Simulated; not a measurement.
# Hyperfine shifts in Li2MgMn3O8 from spin-polarised DFT

Wanted: contact shifts and dipolar anisotropies of 7Li, 25Mg and 17O in paramagnetic Li2MgMn3O8 at 320 K.

Main program and level: unnamed code; DFT, PBEsol+U, plane-wave PAW, default files (PAW set soft_2), collinear spin, scalar-relativistic.

**1. Starting point**

It takes space group R-3m (No. 166, trigonal). The conventional cell has a = 5.838 Å, b = 5.838 Å, c = 14.721 Å, α = 90.00°, β = 90.00°, γ = 120.00°. Mn has 6 O at 1.92 to 1.96 Å nearest. Mg has 6 O at 2.08 Å nearest. Nearest to O lie 3 Mn at 1.96 Å and 1 Li at 2.29 Å. Nearest to O lie 2 Mn at 1.92 Å and 1 Li at 1.93 Å and 1 Mg at 2.08 Å. Nearest to Li lie 4 O at 1.93 to 2.29 Å. Farther neighbours and most contacts between anions are not listed.

The cell is a computed entry of the Materials Project; it need not be the form that is stable at ambient conditions. The atoms were relaxed beforehand at this level of theory at fixed cell, with all moments parallel.

**2. The ferromagnetic state**

With all Mn moments parallel, the spin density at each nucleus is that of the fully magnetised paramagnet. A Hubbard U holds the open shell closer to the ion than the plain functional does, which changes how much spin reaches the ligands.

input.yaml reads:

```yaml
crystal:
  lattice:
    - [2.9192023116, 1.6854022404, 4.9071480063]
    - [-2.9192023116, 1.6854022404, 4.9071480063]
    - [0.0, -3.3708044808, 4.9071480063]
  atoms:
    - { symbol: Mn, position: [0.5, 0.0, 0.5], spin: 3.0 }
    - { symbol: Mn, position: [0.5, 0.5, 0.0], spin: 3.0 }
    - { symbol: Mn, position: [0.0, 0.5, 0.5], spin: 3.0 }
    - { symbol: Mg, position: [0.5, 0.5, 0.5] }
    - { symbol: O, position: [0.7347633505, 0.7347633505, 0.7347633505] }
    - { symbol: O, position: [0.7464771118, 0.2949007186, 0.7464771118] }
    - { symbol: O, position: [0.7464771118, 0.7464771118, 0.2949007186] }
    - { symbol: O, position: [0.2949007186, 0.7464771118, 0.7464771118] }
    - { symbol: O, position: [0.7050992814, 0.2535228882, 0.2535228882] }
    - { symbol: O, position: [0.2535228882, 0.2535228882, 0.7050992814] }
    - { symbol: O, position: [0.2535228882, 0.7050992814, 0.2535228882] }
    - { symbol: O, position: [0.2652366495, 0.2652366495, 0.2652366495] }
    - { symbol: Li, position: [0.8906115139, 0.8906115139, 0.8906115139] }
    - { symbol: Li, position: [0.1093884861, 0.1093884861, 0.1093884861] }
magnetization:
  spin_polarized: true
kpoints:
  mp_grid: { grid: [4, 4, 4] }
scf:
  lower_state_search: "off"
  occupations: { method: fermi_dirac, width: 0.02 }
hamiltonian:
  xc: pbesol
  hubbard: [{ species: Mn, l: d, u_eff: 3.9 }]
output:
  efg:
    contact_densities: true
    quadrupole_moments_barn: { Mn: 0.33, Mg: 0.1994, O: -0.02558, Li: -0.0401 }
  forces: false
  write_density: true
  write_potential: true
  elf: true
  volumetric_format: npy
```

On the command line:

```bash
$ dft run input.yaml --threads 4 --pin off --max-ram 8192MiB --backend cpu --events-out ev --progress --plain --runs-dir out
```

Numbers of over 12 decimals in the logs are rounded to 6 here.

Log:

```text
[a pick of lines, long numbers rounded; other set-up, energy and force rows are left out]
Functional definition: PBEsol
Crystal: 14 atoms, lattice volume = 144.860 Å³
Basis set: ecut = 420 eV, 2795 PW (Γ)
Symmetry: 12 space group operations
Magnetic group: BNS 166.97 (UNI 1327), of the structure as read, at distance tolerance 5.3e-5 Å
k-points: 13 of 64
Functional: x = pbesol(κ = 0.804, μ = 0.123457), c = pbesol(β = 0.046)
SCF iter   1: F=—  HF=-18416.991441 eV  |F-HF|=—  |Δ(HF+E_count)|=         —  Δρ=1.36e-1 (↑1.36e-1 ↓9.58e-2)  dr2=7.95e1  dr2_m=1.06e0  M=8.916 μB ∫|m|=9.703 μB  β_m=0.30  ethr=3.10e-3  ⟨swp⟩=6.6  Hψ=6676  notcnv=0  defer=8
preconditioner: auto → Resta (q_TF=auto, 2.602 Å⁻¹)  ε∞=6.1  [insulator: Δε(μ)=0.290 eV  Ē_g=11.692 eV  σ=0.020 eV  W_gap=0.59  n_scr=52 (ndim 8)  ℏωp=26.4 eV  f_vac=0.007  D(μ)=4.02/eV (n_scr^D=26)  ε∞_Penn≈6.1]
SCF iter   2: F=—  HF=-18411.073284 eV  |F-HF|=—  |Δ(HF+E_count)|=    5.92e0  Δρ=7.08e-2 (↑4.29e-2 ↓7.08e-2)  dr2=1.15e1  dr2_m=1.16e0  M=9.000 μB ∫|m|=10.643 μB  β_m=0.30  ethr=3.10e-3  ⟨swp⟩=3.5  Hψ=4188  notcnv=0  defer=285
SCF iter   3: F=—  HF=-18410.517118 eV  |F-HF|=—  |Δ(HF+E_count)|=   5.56e-1  Δρ=3.18e-2 (↑3.18e-2 ↓2.89e-2)  dr2=1.37e0  dr2_m=8.90e-1  M=9.000 μB ∫|m|=10.863 μB  β_m=0.36  ethr=3.10e-3  ⟨swp⟩=3.0  Hψ=3860  notcnv=0  defer=286
SCF iter   4: F=—  HF=-18411.058380 eV  |F-HF|=—  |Δ(HF+E_count)|=   5.41e-1  Δρ=2.22e-2 (↑1.65e-2 ↓2.22e-2)  dr2=8.23e-1  dr2_m=3.01e-1  M=9.000 μB ∫|m|=10.851 μB  β_m=0.58  ethr=1.26e-3  ⟨swp⟩=2.3  Hψ=2017  notcnv=0  defer=285
SCF iter   5: F=—  HF=-18411.446652 eV  |F-HF|=—  |Δ(HF+E_count)|=   3.88e-1  Δρ=4.01e-3 (↑4.01e-3 ↓2.52e-3)  dr2=6.34e-2  dr2_m=5.23e-3  M=9.000 μB ∫|m|=10.824 μB  β_m=0.79  ethr=7.55e-4  ⟨swp⟩=3.8  Hψ=3139  notcnv=0  defer=283
SCF iter   6: F=—  HF=-18411.454708 eV  |F-HF|=—  |Δ(HF+E_count)|=   8.06e-3  Δρ=1.55e-3 (↑1.45e-3 ↓1.55e-3)  dr2=1.05e-2  dr2_m=9.98e-4  M=9.000 μB ∫|m|=10.741 μB  β_m=0.90  ethr=5.82e-5  ⟨swp⟩=4.0  Hψ=3325  notcnv=0  defer=255
SCF iter   7: F=—  HF=-18411.459030 eV  |F-HF|=—  |Δ(HF+E_count)|=   4.32e-3  Δρ=1.14e-3 (↑1.13e-3 ↓1.14e-3)  dr2=7.46e-3  dr2_m=4.59e-5  M=9.000 μB ∫|m|=10.708 μB  β_m=0.81  ethr=9.59e-6  ⟨swp⟩=2.4  Hψ=2861  notcnv=0  defer=253
SCF iter   8: F=—  HF=-18411.458713 eV  |F-HF|=—  |Δ(HF+E_count)|=   3.17e-4  Δρ=4.19e-4 (↑4.19e-4 ↓3.99e-4)  dr2=8.01e-4  dr2_m=3.00e-5  M=9.000 μB ∫|m|=10.685 μB  β_m=0.72  ethr=6.85e-6  ⟨swp⟩=2.3  Hψ=2804  notcnv=0  defer=253
SCF iter   9: F=—  HF=-18411.458746 eV  |F-HF|=—  |Δ(HF+E_count)|=   3.38e-5  Δρ=2.27e-4 (↑2.27e-4 ↓1.09e-4)  dr2=9.89e-5  dr2_m=1.51e-5  M=9.000 μB ∫|m|=10.677 μB  β_m=0.86  ethr=7.35e-7  ⟨swp⟩=2.0  Hψ=2737  notcnv=0  defer=253
SCF iter  10: F=—  HF=-18411.458828 eV  |F-HF|=—  |Δ(HF+E_count)|=   8.20e-5  Δρ=1.27e-4 (↑1.27e-4 ↓7.33e-5)  dr2=5.21e-5  dr2_m=1.18e-6  M=9.000 μB ∫|m|=10.672 μB  β_m=0.93  ethr=9.08e-8  ⟨swp⟩=2.1  Hψ=2493  notcnv=0  defer=253
SCF iter  11: F=—  HF=-18411.458833 eV  |F-HF|=—  |Δ(HF+E_count)|=   4.52e-6  Δρ=1.84e-5 (↑1.58e-5 ↓1.84e-5)  dr2=1.65e-6  dr2_m=2.93e-8  M=9.000 μB ∫|m|=10.670 μB  β_m=0.96  ethr=4.78e-8  ⟨swp⟩=2.1  Hψ=2322  notcnv=0  defer=253
SCF iter  12: F=—  HF=-18411.458833 eV  |F-HF|=—  |Δ(HF+E_count)|=   6.37e-7  Δρ=6.27e-6 (↑5.46e-6 ↓6.27e-6)  dr2=1.97e-7  dr2_m=2.45e-9  M=9.000 μB ∫|m|=10.670 μB  β_m=0.98  ethr=1.51e-9  ⟨swp⟩=2.0  Hψ=2877  notcnv=0  defer=253
SCF iter  13: F=-18411.458834 eV  HF=-18411.458834 eV  |F-HF|=2.48e-8  |Δ(HF+E_count)|=   1.00e-7  Δρ=3.09e-6 (↑3.09e-6 ↓2.17e-6)  dr2=3.65e-8  dr2_m=7.81e-10  M=9.000 μB ∫|m|=10.670 μB  ethr=9.17e-11  ⟨swp⟩=10.8  Hψ=6452  notcnv=0
SCF 1 converged in 13 iterations: F = -18411.458834 eV  dr2 = 3.65e-8
SCF converged after 13 iterations
Magnetization: 9.0000 μB (59.0000 up, 50.0000 down)
Absolute magnetization: 10.6937 μB (∫|ρ↑−ρ↓|, with the PAW one-centre terms)
Per-site moments (μB) at R_I (Å): [(2.772407, 0.790867), (2.772407, 0.790867), (2.772407, 0.790867), (0.00829243, 0.856601), (-0.139951, 0.808916), (-0.057293, 0.790867), (-0.057293, 0.790867), (-0.057293, 0.790867), (-0.057293, 0.790867), (-0.057293, 0.790867), (-0.057293, 0.790867), (-0.139951, 0.808916), (0.00259888, 0.797904), (0.00259888, 0.797904)]
Free energy (F): -18411.458834 eV
Fermi energy:    7.293817 eV
--- PAW observables at the nuclei: V_zz in 10²¹ V/m², potentials from the cell's mean, atoms counted from 1 ---
  atom   1  Mn V_zz =    +5.621761   η = 0.2377   by run symmetry: allowed   C_q = +44.8581 MHz
            electrostatic potential = -3024.551121 V   contact ρ = 87597.259850 e/Å³   contact ρ_s (e/Å³): all electrons -1.609901, valence +5.447068
  atom   2  Mn V_zz =    +5.621761   η = 0.2377   by run symmetry: allowed   C_q = +44.8581 MHz
            electrostatic potential = -3024.551121 V   contact ρ = 87597.259850 e/Å³   contact ρ_s (e/Å³): all electrons -1.609901, valence +5.447068
  atom   3  Mn V_zz =    +5.621761   η = 0.2377   by run symmetry: allowed   C_q = +44.8581 MHz
            electrostatic potential = -3024.551121 V   contact ρ = 87597.259850 e/Å³   contact ρ_s (e/Å³): all electrons -1.609901, valence +5.447068
  atom   4  Mg V_zz =    -1.364755   η = 0.0000   by run symmetry: allowed   C_q = -6.5801 MHz
            electrostatic potential = -1103.423803 V   contact ρ = 7762.094804 e/Å³   contact ρ_s (e/Å³): all electrons +0.473504, valence +0.465074
  atom   5  O  V_zz =    -2.953490   η = 0.0000   by run symmetry: allowed   C_q = +1.8268 MHz
            electrostatic potential = -620.832160 V   contact ρ = 2144.830287 e/Å³   contact ρ_s (e/Å³): all electrons +0.068569, valence -0.191732
  atom   6  O  V_zz =    -8.353640   η = 0.3823   by run symmetry: allowed   C_q = +5.1669 MHz
            electrostatic potential = -621.869112 V   contact ρ = 2143.635158 e/Å³   contact ρ_s (e/Å³): all electrons +0.061642, valence -0.046028
  atom   7  O  V_zz =    -8.353640   η = 0.3823   by run symmetry: allowed   C_q = +5.1669 MHz
            electrostatic potential = -621.869112 V   contact ρ = 2143.635158 e/Å³   contact ρ_s (e/Å³): all electrons +0.061642, valence -0.046028
  atom   8  O  V_zz =    -8.353640   η = 0.3823   by run symmetry: allowed   C_q = +5.1669 MHz
            electrostatic potential = -621.869112 V   contact ρ = 2143.635158 e/Å³   contact ρ_s (e/Å³): all electrons +0.061642, valence -0.046028
  atom   9  O  V_zz =    -8.353640   η = 0.3823   by run symmetry: allowed   C_q = +5.1669 MHz
            electrostatic potential = -621.869112 V   contact ρ = 2143.635158 e/Å³   contact ρ_s (e/Å³): all electrons +0.061642, valence -0.046028
  atom  10  O  V_zz =    -8.353640   η = 0.3823   by run symmetry: allowed   C_q = +5.1669 MHz
            electrostatic potential = -621.869112 V   contact ρ = 2143.635158 e/Å³   contact ρ_s (e/Å³): all electrons +0.061642, valence -0.046028
  atom  11  O  V_zz =    -8.353640   η = 0.3823   by run symmetry: allowed   C_q = +5.1669 MHz
            electrostatic potential = -621.869112 V   contact ρ = 2143.635158 e/Å³   contact ρ_s (e/Å³): all electrons +0.061642, valence -0.046028
  atom  12  O  V_zz =    -2.953490   η = 0.0000   by run symmetry: allowed   C_q = +1.8268 MHz
            electrostatic potential = -620.832160 V   contact ρ = 2144.830287 e/Å³   contact ρ_s (e/Å³): all electrons +0.068569, valence -0.191732
  atom  13  Li V_zz =    +0.129842   η = 0.0000   by run symmetry: allowed   C_q = -0.1259 MHz
            electrostatic potential = -170.562622 V   contact ρ = 93.023086 e/Å³   contact ρ_s (e/Å³): all electrons +0.019918, valence +0.019940
  atom  14  Li V_zz =    +0.129842   η = 0.0000   by run symmetry: allowed   C_q = -0.1259 MHz
            electrostatic potential = -170.562622 V   contact ρ = 93.023086 e/Å³   contact ρ_s (e/Å³): all electrons +0.019918, valence +0.019940
--- Band table (eV; the first three rows and the last of 26) ---
  k-point 0 ↑: bands = ["-74.6311", "-74.6210", "-74.6210", "-65.1948", "-43.5781", "-43.5020", "-43.5020", "-43.4147", "-43.3975", "-43.3975", "-43.3577", "-43.3577", "-43.3399", "-35.3059", "-35.3031", "-32.1607", "-32.1607", "-32.1392", "-11.6662", "-10.4928", "-10.2894", "-9.8859", "-9.8859", "-9.7915", "-9.6292", "-9.6292", "-0.4789", "0.0929", "0.1248", "0.1248", "1.3961", "1.3961", "1.6962", "2.1370", "2.1370" [...]
  k-point 1 ↑: bands = ["-74.6296", "-74.6220", "-74.6209", "-65.1947", "-43.5673", "-43.5097", "-43.5007", "-43.4113", "-43.3964", "-43.3919", "-43.3659", "-43.3603", "-43.3445", "-35.3058", "-35.3033", "-32.1607", "-32.1607", "-32.1394", "-11.5243", "-10.6415", "-10.2557", "-9.9503", "-9.8704", "-9.7664", "-9.6686", "-9.6510", "-0.2416", "0.2864", "0.3729", "0.3783", "1.3359", "1.4448", "1.6039", "1.6396", "1.9916" [...]
  k-point 2 ↑: bands = ["-74.6273", "-74.6237", "-74.6208", "-65.1945", "-43.5509", "-43.5231", "-43.4995", "-43.4075", "-43.3923", "-43.3821", "-43.3775", "-43.3679", "-43.3482", "-35.3056", "-35.3035", "-32.1608", "-32.1607", "-32.1395", "-11.2879", "-10.8901", "-10.2065", "-10.0237", "-9.8517", "-9.7322", "-9.7169", "-9.6758", "0.1559", "0.4892", "0.8100", "0.9062", "0.9614", "0.9948", "1.1841", "1.5851", "1.9734" [...]
  k-point 12 ↓: bands = ["-71.0987", "-71.0869", "-71.0869", "-65.1875", "-40.1896", "-40.0772", "-40.0772", "-39.9315", "-39.9228", "-39.9228", "-39.8987", "-39.8987", "-39.8699", "-35.2994", "-35.2985", "-32.1536", "-32.1536", "-32.1294", "-11.5906", "-10.6629", "-10.2182", "-10.1192", "-9.8923", "-9.8923", "-9.6413", "-9.6413", "1.7902", "1.7902", "1.8610", "2.7727", "2.7727", "2.8217", "2.8217", "2.8383", "2.9996 [...]
Occupation matrices written to <dir>
```

It took 9.4 s on 4 threads of Arm Neoverse V1, shared host; peak memory 0.78 GiB.

The cell holds 9.00 μB on 3 Mn, so S = 1.50. The contact field is B = (2μ₀/3) μB ρ_s, 7.769 T for 1 e/Å³, and A_iso = γB/(2πS) sums over all ions. The valence part leaves out the polarisation of the shells that the files keep in the core (H has none; for Li and Na most or all inner electrons count as valence):

```
site  atom  atoms in cell                     links to Mn  field (T)  valence part (T)  A_iso (MHz)
  Li    13              2  9 Mn through links of 120° (9)      0.155             0.155         1.71
  Mg     4              1  6 Mn through links of 96° (12)       3.68              3.61        -6.40
O(1)     5              2        bonded to 3 Mn at 1.96 Å      0.533             -1.49        -2.05
O(2)     6              6        bonded to 2 Mn at 1.92 Å      0.479            -0.358        -1.84
```

Spin density in the ac plane of the conventional cell at fractional y = 0.000, with atoms of Mn and Mg and O and Li within 0.2 Å of it.

Ten even steps from '0' (-0.2 e/Å³) to '9' (4.2 e/Å³), each cell a mean:
```
0000001562000000
0000000000000000
0000000000000000
0000000000000000
0000000000000000
0000000000000000
0000000000000000
0000000000000000
0000000000000000
0000000000000000
0000000000000000
0000000000000000
0000000000000000
0000000000000000
0000000000000000
0000000000000000
0000000000000000
0000000000000000
0000000000000000
0000000000000000
0000000000000000
0000000000000000
0000000110000000
0000002793100000
```
Columns run along a (5.8 Å), rows up along c (14.7 Å), edges of the conventional cell, whose origin can differ from the input's. Atoms in or near the plane, at fractional coordinates: Mn at (0.50, 0.00), Mg at (0.00, 0.50), O at (0.00, 0.73), O at (0.48, 0.26), O at (0.52, 0.74), O at (0.00, 0.27), Li at (0.00, 0.89), Li at (0.00, 0.11).

**3. One ion reversed at a time**

Above the ordering point the moments are not free: their couplings set the Weiss constant, which scales every shift. Reversing one ion measures these couplings, and shows at once how much of each shift that ion sends.

Changes to input.yaml since step 2:

```diff
@@ -6,5 +6,5 @@
   atoms:
-    - { symbol: Mn, position: [0.5, 0.0, 0.5], spin: 3.0 }
-    - { symbol: Mn, position: [0.5, 0.5, 0.0], spin: 3.0 }
-    - { symbol: Mn, position: [0.0, 0.5, 0.5], spin: 3.0 }
+    - { symbol: Mn, position: [0.5, 0.0, 0.5], spin: -2.8 }
+    - { symbol: Mn, position: [0.5, 0.5, 0.0], spin: 2.8 }
+    - { symbol: Mn, position: [0.0, 0.5, 0.5], spin: 2.8 }
     - { symbol: Mg, position: [0.5, 0.5, 0.5] }
@@ -35,5 +35 @@
   forces: false
-  write_density: true
-  write_potential: true
-  elf: true
-  volumetric_format: npy
```

Log:

```text
[a pick of lines, long numbers rounded; other set-up, energy and force rows are left out]
[...]
atom   1  Mn V_zz =    +5.301579   η = 0.2349   by run symmetry: allowed   C_q = +42.3032 MHz
[...]
atom   2  Mn V_zz =    +5.492121   η = 0.2297   by run symmetry: allowed   C_q = +43.8236 MHz
[...]
atom   3  Mn V_zz =    +5.492121   η = 0.2297   by run symmetry: allowed   C_q = +43.8236 MHz
[...]
atom   4  Mg V_zz =    -1.327872   η = 0.0017   by run symmetry: allowed   C_q = -6.4023 MHz
[...]
atom   5  O  V_zz =    -3.156082   η = 0.0368   by run symmetry: allowed   C_q = +1.9521 MHz
[...]
atom   6  O  V_zz =    -8.515190   η = 0.3810   by run symmetry: allowed   C_q = +5.2668 MHz
[...]
atom   7  O  V_zz =    -8.154318   η = 0.4557   by run symmetry: allowed   C_q = +5.0436 MHz
[...]
atom   8  O  V_zz =    -8.154318   η = 0.4557   by run symmetry: allowed   C_q = +5.0436 MHz
[...]
atom   9  O  V_zz =    -8.154318   η = 0.4557   by run symmetry: allowed   C_q = +5.0436 MHz
[...]
atom  10  O  V_zz =    -8.154318   η = 0.4557   by run symmetry: allowed   C_q = +5.0436 MHz
[...]
atom  11  O  V_zz =    -8.515190   η = 0.3810   by run symmetry: allowed   C_q = +5.2668 MHz
[...]
atom  12  O  V_zz =    -3.156082   η = 0.0368   by run symmetry: allowed   C_q = +1.9521 MHz
[...]
atom  13  Li V_zz =    +0.130191   η = 0.0150   by run symmetry: allowed   C_q = -0.1262 MHz
[...]
atom  14  Li V_zz =    +0.130191   η = 0.0150   by run symmetry: allowed   C_q = -0.1262 MHz
[...]
Occupation matrices written to <dir>
```

The job ended after 17 s (4 threads; peak memory 0.89 GiB).

(Part 1 of 2 ends here.)

[Logs are printed without paths, hosts, clocks, repeated set-up lines and the standing remarks that a program may print on its own settings, such as how far it seeks lower states.]

[Hosts, paths, dates, database ids (printed as entryN), source tags and the programs' standing remarks are cut or masked in the printed files.]
